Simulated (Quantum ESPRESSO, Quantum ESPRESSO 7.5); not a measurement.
**Complex bands of SiC (zinc blende type) under compression and tension**

Wanted: energy, gap and decay constants of SiC (zinc blende type) over a range of lattice constants.

Main program and level: Quantum ESPRESSO 7.5; plane-wave DFT, PBE, GBRV ultrasoft pseudopotentials.

Experimental background.

For SiC, cubic 3C zincblende (literature value), “Insight into the structural, elastic and electronic properties of a new orthorhombic 6O-SiC polytype” (2020, pmc:7200658) quotes earlier work: band gap (indirect gap) 2.4 eV [literature value; measurement temperature and method not stated].

## Step 1: Set-up

The structure is cubic, space group F-43m (No. 216). The conventional cell has a = 4.117 Å, b = 4.117 Å, c = 4.117 Å, α = 90.00°, β = 90.00°, γ = 90.00°. Nearest to Si lie 4 C at 1.78 Å. C has 4 Si at 1.78 Å nearest. Farther neighbours are not listed.

## Step 2: Self-consistent run, a = 4.117 Å

pwcond needs a cell whose third axis lies along the current and stands perpendicular to the other two.

The input, a0.scf.in:

```
&control
  prefix = 'a0.scf'
  outdir = './out'
  pseudo_dir = './pseudo'
  calculation = 'scf'
  tprnfor = .true.
/
&system
  ibrav = 0
  nat = 4
  ntyp = 2
  ecutwfc = 40
  ecutrho = 200
  occupations = 'fixed'
  nbnd = 12
/
&electrons
  conv_thr = 1e-09
  mixing_beta = 0.6
  electron_maxstep = 120
/
ATOMIC_SPECIES
  Si  28.0850  si_pbe_v1.uspp.F.UPF
  C   12.0110  c_pbe_v1.2.uspp.F.UPF
CELL_PARAMETERS angstrom
  2.91115861814502 0.00000000000000 0.00000000000000
  0.00000000000000 2.91115861814502 0.00000000000000
  0.00000000000000 0.00000000000000 4.11700000000000
ATOMIC_POSITIONS crystal
  Si  0.000000000000 0.000000000000 0.000000000000
  C   0.500000000000 0.000000000000 0.250000000000
  Si  0.500000000000 0.500000000000 0.500000000000
  C   0.000000000000 0.500000000000 0.750000000000
K_POINTS automatic
  8 8 6 0 0 0
```

Command:

```sh
$ OMP_NUM_THREADS=1 mpirun -n 4 pw.x -nk 4 -in a0.scf.in > a0.scf.out
```

Output:

```text
Program PWSCF v.7.5 starts
[citation notice left out]

     Parallel version (MPI & OpenMP), running on       4 processor cores
     Number of MPI processes:                 4
     Threads/MPI process:                     1

     MPI processes distributed on     1 nodes
[...]
Current dimensions of program PWSCF are:
     Max number of different atomic species (ntypx) = 10
     Max number of k-points (npk) =  40000
     Max angular momentum in pseudopotentials (lmaxx) =  4
     Found identity + ( -0.5000 -0.5000 -0.5000) symmetry
     This is a supercell, fractional translations are disabled
     Message from routine setup:
     using ibrav=0 with symmetry is DISCOURAGED, use correct ibrav instead

     K-points division:     npool     =       4
     Subspace diagonalization in iterative solution of the eigenvalue problem:
     a serial algorithm will be used

     G-vector sticks info
     --------------------
     sticks:   dense  smooth     PW     G-vecs:    dense   smooth      PW
     Sum         489     385    129                11259     8055    1489

     Using Slab Decomposition

     bravais-lattice index     =            0
     lattice parameter (alat)  =       5.5013  a.u.
     unit-cell volume          =     235.4557 (a.u.)^3
     number of atoms/cell      =            4
     number of atomic types    =            2
     number of electrons       =        16.00
     number of Kohn-Sham states=           12
     kinetic-energy cutoff     =      40.0000  Ry
     charge density cutoff     =     200.0000  Ry
     scf convergence threshold =      1.0E-09
     mixing beta               =       0.6000
     number of iterations used =            8  plain     mixing
     Exchange-correlation= SLA  PW   PBE  PBE
                           (   1   4   3   4   0   0   0)

     celldm(1)=   5.501292  celldm(2)=   0.000000  celldm(3)=   0.000000
     celldm(4)=   0.000000  celldm(5)=   0.000000  celldm(6)=   0.000000

     crystal axes: (cart. coord. in units of alat)
               a(1) = (   1.000000   0.000000   0.000000 )
               a(2) = (   0.000000   1.000000   0.000000 )
               a(3) = (   0.000000   0.000000   1.414214 )

     reciprocal axes: (cart. coord. in units 2 pi/alat)
               b(1) = (  1.000000  0.000000  0.000000 )
               b(2) = (  0.000000  1.000000  0.000000 )
               b(3) = (  0.000000  0.000000  0.707107 )

     PseudoPot. # 1 for Si read from file:
     ./pseudo/si_pbe_v1.uspp.F.UPF
     Pseudo is Ultrasoft + core correction, Zval =  4.0
     Generated by new atomic code, or converted to UPF format
     Using radial grid of  899 points,  6 beta functions with:
                l(1) =   0
                l(2) =   0
                l(3) =   1
                l(4) =   1
                l(5) =   2
                l(6) =   2
     Q(r) pseudized with  8 coefficients,  rinner =    0.900   0.900   0.900
                                                       0.900   0.900

     PseudoPot. # 2 for C  read from file:
     ./pseudo/c_pbe_v1.2.uspp.F.UPF
     Pseudo is Ultrasoft + core correction, Zval =  4.0
     Generated by new atomic code, or converted to UPF format
     Using radial grid of  721 points,  4 beta functions with:
                l(1) =   0
                l(2) =   0
                l(3) =   1
                l(4) =   1
     Q(r) pseudized with  8 coefficients,  rinner =    1.100   1.100   1.100

     atomic species   valence    mass     pseudopotential
     Si                4.00    28.08500     Si( 1.00)
     C                 4.00    12.01100     C ( 1.00)

      8 Sym. Ops. (no inversion) found

   Cartesian axes

     site n.     atom                  positions (alat units)
         1        Si     tau(   1) = (   0.0000000   0.0000000   0.0000000  )
         2        C      tau(   2) = (   0.5000000   0.0000000   0.3535534  )
         3        Si     tau(   3) = (   0.5000000   0.5000000   0.7071068  )
         4        C      tau(   4) = (   0.0000000   0.5000000   1.0606602  )

     number of k points=    60
                       cart. coord. in units 2pi/alat
        k(    1) = (   0.0000000   0.0000000   0.0000000), wk =   0.0052083
        k(    2) = (   0.0000000   0.0000000   0.1178511), wk =   0.0104167
        k(    3) = (   0.0000000   0.0000000   0.2357023), wk =   0.0104167
        k(    4) = (   0.0000000   0.0000000  -0.3535534), wk =   0.0052083
        k(    5) = (   0.0000000   0.1250000   0.0000000), wk =   0.0208333
        k(    6) = (   0.0000000   0.1250000   0.1178511), wk =   0.0416667
        k(    7) = (   0.0000000   0.1250000   0.2357023), wk =   0.0416667
        k(    8) = (   0.0000000   0.1250000  -0.3535534), wk =   0.0208333
        k(    9) = (   0.0000000   0.2500000   0.0000000), wk =   0.0208333
        k(   10) = (   0.0000000   0.2500000   0.1178511), wk =   0.0416667
[...]
k(   60) = (  -0.5000000  -0.5000000  -0.3535534), wk =   0.0052083

     Dense  grid:    11259 G-vectors     FFT dimensions: (  25,  25,  36)

     Smooth grid:     8055 G-vectors     FFT dimensions: (  24,  24,  32)

     Estimated max dynamical RAM per process >      20.81 MB

     Estimated total dynamical RAM >      75.01 MB

     Initial potential from superposition of free atoms

     starting charge      15.9986, renormalised to      16.0000
     Starting wfcs are   16 randomized atomic wfcs

     total cpu time spent up to now is        1.6 secs

     per-process dynamical memory:    17.1 Mb

     Self-consistent Calculation

     iteration #  1     ecut=    40.00 Ry     beta= 0.60
     Davidson diagonalization with overlap
     ethr =  1.00E-02,  avg # of iterations =  4.0

     total cpu time spent up to now is        2.2 secs

     total energy              =     -41.87094504 Ry
     estimated scf accuracy    <       1.02606350 Ry

     iteration #  2     ecut=    40.00 Ry     beta= 0.60
[...]
total energy              =     -42.14572247 Ry
     estimated scf accuracy    <       0.08350449 Ry

     iteration #  3     ecut=    40.00 Ry     beta= 0.60
[...]
total energy              =     -42.15461898 Ry
     estimated scf accuracy    <       0.00452396 Ry

     iteration #  4     ecut=    40.00 Ry     beta= 0.60
[...]
total energy              =     -42.15541290 Ry
     estimated scf accuracy    <       0.00136171 Ry

     iteration #  5     ecut=    40.00 Ry     beta= 0.60
[...]
total energy              =     -42.15577772 Ry
     estimated scf accuracy    <       0.00007293 Ry

     iteration #  6     ecut=    40.00 Ry     beta= 0.60
[...]
total energy              =     -42.15579790 Ry
     estimated scf accuracy    <       0.00000005 Ry

     iteration #  7     ecut=    40.00 Ry     beta= 0.60
[...]
total energy              =     -42.15579911 Ry
     estimated scf accuracy    <       0.00000017 Ry

     iteration #  8     ecut=    40.00 Ry     beta= 0.60
[...]
total energy              =     -42.15579912 Ry
     estimated scf accuracy    <       0.00000001 Ry

     iteration #  9     ecut=    40.00 Ry     beta= 0.60
[...]
End of self-consistent calculation

          k = 0.0000 0.0000 0.0000 (  1023 PWs)   bands (ev):

    -5.0684   0.8099   3.3433   8.2152   8.2152  11.7322  11.7323  11.7323
    12.9277  16.7041  20.0048  20.3298

          k = 0.0000 0.0000 0.1179 (  1011 PWs)   bands (ev):

    -4.8618  -0.2944   4.5892   8.3790   8.3790  11.2275  11.3615  11.3615
    13.3182  16.9309  19.6395  20.5976

          k = 0.0000 0.0000 0.2357 (  1016 PWs)   bands (ev):

    -4.2470  -1.8853   6.5477   8.8575   8.8575  10.0002  10.5176  10.5176
    14.4962  17.6192  18.2587  20.4574

          k = 0.0000 0.0000-0.3536 (  1008 PWs)   bands (ev):

    -3.2414  -3.2414   8.4005   8.4005   9.6057   9.6057   9.6058   9.6058
    16.3343  16.3343  18.8200  18.8200

          k = 0.0000 0.1250 0.0000 (  1021 PWs)   bands (ev):

    -4.8361   0.8839   3.5468   6.9625   8.3889  10.8098  11.2899  11.7220
    13.8001  17.8002  19.9765  20.4736

          k = 0.0000 0.1250 0.1179 (  1012 PWs)   bands (ev):

    -4.6309  -0.1417   4.5870   7.2985   8.5485   9.8823  11.3855  11.5400
    14.1472  18.0091  19.7481  20.6658

[...]
highest occupied, lowest unoccupied level (ev):    11.7323   12.9277

!    total energy              =     -42.15579912 Ry
     estimated scf accuracy    <          8.8E-10 Ry

     The total energy is the sum of the following terms:
     one-electron contribution =      14.51520560 Ry
     hartree contribution      =       4.42831989 Ry
     xc contribution           =     -16.78634696 Ry
     ewald contribution        =     -44.31297765 Ry

     convergence has been achieved in   9 iterations

     Forces acting on atoms (cartesian axes, Ry/au):

     atom    1 type  1   force =     0.00000000    0.00000000    0.00000000
     atom    2 type  2   force =     0.00000000    0.00000000    0.00000119
     atom    3 type  1   force =     0.00000000    0.00000000    0.00000000
     atom    4 type  2   force =     0.00000000    0.00000000   -0.00000119

     Total force =     0.000002     Total SCF correction =     0.000001
     SCF correction compared to forces is large: reduce conv_thr to get better values

[...]
=------------------------------------------------------------------------------=
   JOB DONE.
=------------------------------------------------------------------------------=
```

The job ended after 7.2 s (4 MPI ranks of Intel Xeon at 2.70GHz, shared host; peak memory 0.26 GiB; 27 s of CPU time).

This step gave:

- free energy: -573.5589 eV
- valence top, on the run's zero: 11.73 eV
- conduction bottom, on the run's zero: 12.93 eV
- gap by band count: 1.195 eV

(Part 1 of 4 ends here.)

[Logs are printed without paths, hosts, clocks, repeated set-up lines and the standing remarks that a program may print on its own settings, such as how far it seeks lower states.]

[Hosts, paths, dates, database ids (printed as entryN), source tags and the programs' standing remarks are cut or masked in the printed files.]

[Maps of the electrostatic potential energy from the unnamed code leave out the sawtooth potential of an applied field or a dipole correction, so their vacuum need not be flat; planar profiles and work functions include it.]
